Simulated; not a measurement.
**FeB: parallel and opposed starts**

Does FeB prefer parallel or opposed moments?

Method: PBEsol; plane-wave spin-polarised DFT, collinear, PAW, self-consistent single point; PAW set soft_1.

This is a report of a sequence of runs, with most program output left out.

### Step 1. The structure

Symmetry: Cmcm, No. 63, orthorhombic system. The conventional cell has a = 2.905 Å, b = 7.584 Å, c = 2.921 Å, α = 90.00°, β = 90.00°, γ = 90.00°. Nearest to Fe lie 7 B at 2.15 to 2.18 Å. Nearest to B lie 2 B at 1.78 Å and 7 Fe at 2.15 to 2.18 Å. Farther neighbours are not listed.

### Step 2. Start 1: ferro ++

The first start has every moment pointing the same way.

input.yaml reads:

```yaml
crystal:
  lattice:
    - [1.45245122, -3.79189529, 0.0]
    - [1.45245122, 3.79189529, 0.0]
    - [0.0, 0.0, 2.92077102]
  atoms:
    - { symbol: Fe, position: [0.85423014, 0.14576986, 0.75], spin: 2.8 }
    - { symbol: Fe, position: [0.14576986, 0.85423014, 0.25], spin: 2.8 }
    - { symbol: B, position: [0.56660974, 0.43339026, 0.75] }
    - { symbol: B, position: [0.43339026, 0.56660974, 0.25] }
magnetization:
  spin_polarized: true
kpoints:
  mp_grid: { grid: [14, 14, 14] }
hamiltonian:
  xc: pbesol
  pseudopotentials: { kind: paw, paw: { folder: soft_1 }, xc_functional: pbe }
scf:
  occupations: { method: fermi_dirac, width: 0.1 }
  lower_state_search: "off"
checkpoint:
  write: ground.run
  compress: false
  write_wavefunctions: false
  write_every: 100000
```

The run is started by

```bash
$ dft run input.yaml --threads 4 --pin off --max-ram 8192MiB --backend cpu --events-out ev --progress --plain --runs-dir out
```

Run time: 20 s. Hardware: 4 threads of Arm Neoverse V1, shared host; peak memory 0.75 GiB; 74 s of CPU time.

Site moment by atom:

```csv
atom,site moment (μB)
Fe1,1.46
Fe2,1.46
B3,-0.04
B4,-0.04
```

The run ends ferromagnetic, with moments up to 1.46 μB.

### Step 3. Start 2: antiferro +−

Opposed moments come next; the k mesh has the same density, so that energies compare.

input.yaml, the sections that differ from step 2:

```yaml
crystal:
  lattice:
    - [1.45245122, -3.79189529, 0.0]
    - [1.45245122, 3.79189529, 0.0]
    - [0.0, 0.0, 2.92077102]
  atoms:
    - { symbol: Fe, position: [0.85423014, 0.14576986, 0.75], spin: 2.8 }
    - { symbol: Fe, position: [0.14576986, 0.85423014, 0.25], spin: -2.8 }
    - { symbol: B, position: [0.56660974, 0.43339026, 0.75] }
    - { symbol: B, position: [0.43339026, 0.56660974, 0.25] }
output:
  write_density: true
  write_potential: true
  elf: true
  volumetric_format: npy
# magnetization, kpoints, hamiltonian, scf, checkpoint: as in step 2
```

The job ended after 46 s (4 threads; peak memory 0.93 GiB).

Site moment by atom:

```
atom  site moment (μB)
 Fe1              1.13
 Fe2             -1.13
  B3              0.00
  B4              0.00
```

The run ends antiferromagnetic, with moments up to 1.13 μB, 31.9 meV an atom above the first run in free energy.

Spin density in the bc plane of the conventional cell at fractional x = 0.500, with atoms of Fe and B within 0.2 Å of it.

Values in e/Å³, 5 rows by 16 columns, each cell a mean:
```
 0.0  0.0  0.0  0.0  0.0  0.0  0.0  0.0  0.0  0.5  1.3  0.5  0.0  0.0  0.0  0.0
 0.0  0.0  0.0  0.0  0.0  0.0  0.0  0.0  0.0  0.6  1.7  0.6  0.0  0.0  0.0  0.0
 0.0  0.0  0.0  0.0 -0.1 -0.5 -0.4  0.0  0.0  0.1  0.2  0.1  0.0  0.0  0.0  0.0
 0.0  0.0  0.0  0.0 -0.3 -1.7 -1.3 -0.1  0.0  0.0  0.0  0.0  0.0  0.0  0.0  0.0
 0.0  0.0  0.0  0.0 -0.2 -0.8 -0.6 -0.1  0.0  0.0  0.1  0.1  0.0  0.0  0.0  0.0
```
Columns run along b (7.6 Å), rows up along c (2.9 Å), edges of the conventional cell, whose origin can differ from the input's. Atoms in or near the plane, at fractional coordinates: Fe at (0.65, 0.75), Fe at (0.35, 0.25), B at (0.93, 0.75), B at (0.07, 0.25).

Valence density in the bc plane of the conventional cell at fractional x = 0.500, with atoms of Fe and B within 0.2 Å of it. It is the smooth field of the valence electrons, not physical close to the nuclei.

Values in e/Å³, 5 rows by 16 columns, each cell a mean:
```
 1  0  0  0  0  0  0  0  0  5 15  6  1  1  1  1
 1  0  0  0  0  0  0  0  1  7 20  7  1  1  1  1
 1  1  0  0  1  4  3  1  0  1  2  1  0  0  0  1
 1  1  1  1  4 21 16  2  0  0  0  0  0  0  0  1
 1  1  1  0  1  7  5  1  0  0  1  0  0  0  0  1
```
Columns run along b (7.6 Å), rows up along c (2.9 Å), edges of the conventional cell, whose origin can differ from the input's. Atoms in or near the plane, at fractional coordinates: Fe at (0.65, 0.75), Fe at (0.35, 0.25), B at (0.93, 0.75), B at (0.07, 0.25).

ELF in the bc plane of the conventional cell at fractional x = 0.500, with atoms of Fe and B within 0.2 Å of it. It is the smooth field of the valence electrons, not physical close to the nuclei.

Ten even steps from '0' (0.05) to '9' (0.83), each cell a mean:
```
775432111221355236645
553222222222698436400
664322222222587336512
876531121121233135667
645742364222111133467
202643698312222222346
413742586312222223356
866641233122121134678
```
Columns run along b (7.6 Å), rows up along c (2.9 Å), edges of the conventional cell, whose origin can differ from the input's. Atoms in or near the plane, at fractional coordinates: Fe at (0.65, 0.75), Fe at (0.35, 0.25), B at (0.93, 0.75), B at (0.07, 0.25).

### Step 4. Start 3: antiferro q=(1/2,1/2,0) +−+−

Wavevectors q are in fractions of the reciprocal vectors of the first cell as typed.

This order needs a doubled cell of 8 atoms.

input.yaml, the sections that differ from step 3:

```yaml
crystal:
  lattice:
    - [2.90490244, -7.58379058, 0.0]
    - [2.90490244, 0.0, 0.0]
    - [0.0, 0.0, 2.92077102]
  atoms:
    - { symbol: Fe, position: [0.35423014, 0.14576986, 0.75], spin: 2.8 }
    - { symbol: Fe, position: [0.85423014, 0.14576986, 0.75], spin: -2.8 }
    - { symbol: Fe, position: [0.64576986, 0.85423014, 0.25], spin: 2.8 }
    - { symbol: Fe, position: [0.14576986, 0.85423014, 0.25], spin: -2.8 }
    - { symbol: B, position: [0.06660974, 0.43339026, 0.75] }
    - { symbol: B, position: [0.56660974, 0.43339026, 0.75] }
    - { symbol: B, position: [0.93339026, 0.56660974, 0.25] }
    - { symbol: B, position: [0.43339026, 0.56660974, 0.25] }
kpoints:
  mp_grid: { grid: [7, 14, 14] }
# magnetization, hamiltonian, scf, checkpoint: as in step 3
# output: removed
```

Run time: 25 s. Hardware: 4 threads; peak memory 1.1 GiB.

Site moment by atom:

```csv
atom,site moment (μB)
Fe1,1.15
Fe2,-1.15
Fe3,1.15
Fe4,-1.15
B5,0.01
B6,-0.01
B7,0.01
B8,-0.01
```

The run ends antiferromagnetic, with moments up to 1.15 μB, 31.0 meV an atom above the first run in free energy.

### Step 5. Run 4 (antiferro q=(1/2,1/2,0) +−−+)

The density is converged from the given moments; the state reached depends on that start.

The cell is doubled to 8 atoms to hold this order.

input.yaml: that of step 4 with these lines changed.

```diff
@@ -8,4 +8,4 @@
     - { symbol: Fe, position: [0.85423014, 0.14576986, 0.75], spin: -2.8 }
-    - { symbol: Fe, position: [0.64576986, 0.85423014, 0.25], spin: 2.8 }
-    - { symbol: Fe, position: [0.14576986, 0.85423014, 0.25], spin: -2.8 }
+    - { symbol: Fe, position: [0.64576986, 0.85423014, 0.25], spin: -2.8 }
+    - { symbol: Fe, position: [0.14576986, 0.85423014, 0.25], spin: 2.8 }
     - { symbol: B, position: [0.06660974, 0.43339026, 0.75] }
```

Elapsed: 26 s, on 4 threads; peak memory 1.1 GiB.

The run ends antiferromagnetic, with moments up to 1.38 μB, 5.55 meV an atom above the first run in free energy.

### Step 6. Order 5, typed as antiferro q=(1/2,1/2,1/2) +−+−

This order needs a doubled cell of 8 atoms.

This run holds the same structure in another cell (c 2.921 → 5.002 Å, α 90.0 → 73.1°, β 90.0 → 35.7°).

input.yaml, the sections that differ from step 5:

```yaml
crystal:
  lattice:
    - [2.90490244, -7.58379058, 0.0]
    - [2.90490244, 0.0, 0.0]
    - [1.45245122, -3.79189529, 2.92077102]
  atoms:
    - { symbol: Fe, position: [0.97923014, 0.14576986, 0.75], spin: 2.8 }
    - { symbol: Fe, position: [0.47923014, 0.14576986, 0.75], spin: -2.8 }
    - { symbol: Fe, position: [0.52076986, 0.85423014, 0.25], spin: 2.8 }
    - { symbol: Fe, position: [0.02076986, 0.85423014, 0.25], spin: -2.8 }
    - { symbol: B, position: [0.69160974, 0.43339026, 0.75] }
    - { symbol: B, position: [0.19160974, 0.43339026, 0.75] }
    - { symbol: B, position: [0.80839026, 0.56660974, 0.25] }
    - { symbol: B, position: [0.30839026, 0.56660974, 0.25] }
# magnetization, kpoints, hamiltonian, scf, checkpoint: as in step 5
```

Wall time 42 s (4 threads); peak memory 1.5 GiB.

The run ends antiferromagnetic, with moments up to 1.06 μB, 49.0 meV an atom above the first run in free energy.

### Step 7. Energies of the orders

Lowest of the starts tried; no proof of the ground state. Ranking, by row:

```
                   typed order        final state  order kept  energy over the lowest (meV an atom)  energy (meV a magnetic atom)  largest moment (μB)  net moment (μB a cell)  atoms
                      ferro ++      ferromagnetic         yes                                     0                             0                1.462                   2.908      4
  antiferro q=(1/2,1/2,0) +--+  antiferromagnetic         yes                                 5.547                          11.1                1.376                       0      8
  antiferro q=(1/2,1/2,0) +-+-  antiferromagnetic         yes                                 31.05                          62.1                1.147                       0      8
                  antiferro +-  antiferromagnetic         yes                                 31.95                         63.89                1.127                       0      4
antiferro q=(1/2,1/2,1/2) +-+-  antiferromagnetic         yes                                 49.02                         98.05                 1.06                       0      8
```

### Step 8. Check by the couplings

Couplings from a run on the lowest state (constrained moments), the nearest shells, then any above a tenth of the largest J:

| pair | distance (Å) | mean J (meV) | range within the shell (meV) |
| --- | --- | --- | --- |
| Fe–Fe | 2.60 | 7.80 | 0 |
| Fe–Fe | 2.65 | 9.88 | 0 |
| Fe–Fe | 2.90 | 12.4 | 0 |
| Fe–Fe | 2.92 | 12.6 | 0 |
| Fe–Fe | 3.93 | -3.22 | 0 |
| Fe–Fe | 4.06 | -1.20 | 0 |
| Fe–Fe | 4.12 | -0.0821 | 0 |
| Fe–Fe | 4.86 | -0.648 | 0 |
| Fe–Fe | 5.84 | 1.50 | 0 |

With E = −Σ J e·e over ordered pairs, summed pair by pair out to 9.11 Å, the orders cost (meV a magnetic atom):

```csv
typed order,self-consistent,from the couplings
ferro ++,0.0,0.0
"antiferro q=(1/2,1/2,0) +--+",11.1,17.9
"antiferro q=(1/2,1/2,0) +-+-",62.1,66.6
antiferro +-,63.9,83.9
"antiferro q=(1/2,1/2,1/2) +-+-",98.0,90.8
```

### Step 9. Outcome

| Item | Value |
| --- | --- |
| lowest state found | ferromagnetic (typed ferro ++) |
| largest site moment in that state | 1.46 μB |
| net moment a cell in that state | 2.91 μB |
| next state | antiferromagnetic, 11.1 meV a magnetic atom higher |

What this shows: Of the runs that finished, the ferromagnetic state from the start «ferro ++» lies lowest, with moments up to 1.46 μB, 11 meV a magnetic atom below the next, an antiferromagnetic state. The couplings rank the orders as the self-consistent runs do; the largest miss is 20.0 meV, on an order at 63.9 meV. These are free energies at a smearing of 0.1 eV; extrapolated to zero width the step to the next state is 12.8 meV a magnetic atom.

What this leaves open: Only free energies at a smearing of 0.1 eV are compared; with states at the Fermi level the differences shift at zero width. Only 5 distinct collinear end states were compared; further patterns, canted and longer-period orders are not in the ranking. The cell is a computed entry of a database, at its computed volume; whether it is the phase that this substance takes at low temperature was not checked, so the results belong to this structure alone. The program's own search for lower states was off in the run that this rests on.

[Logs and program files are shortened in this print: banners, set-up blocks, solver, clock and traceback lines can be left out without a mark of their own.]

[Logs are printed without paths, hosts, clocks, repeated set-up lines and the standing remarks that a program may print on its own settings, such as how far it seeks lower states.]

[Hosts, paths, dates, database ids (printed as entryN), source tags and the programs' standing remarks are cut or masked in the printed files.]

[Where a cell is said to come from a database of computed structures, the database is the Materials Project.]
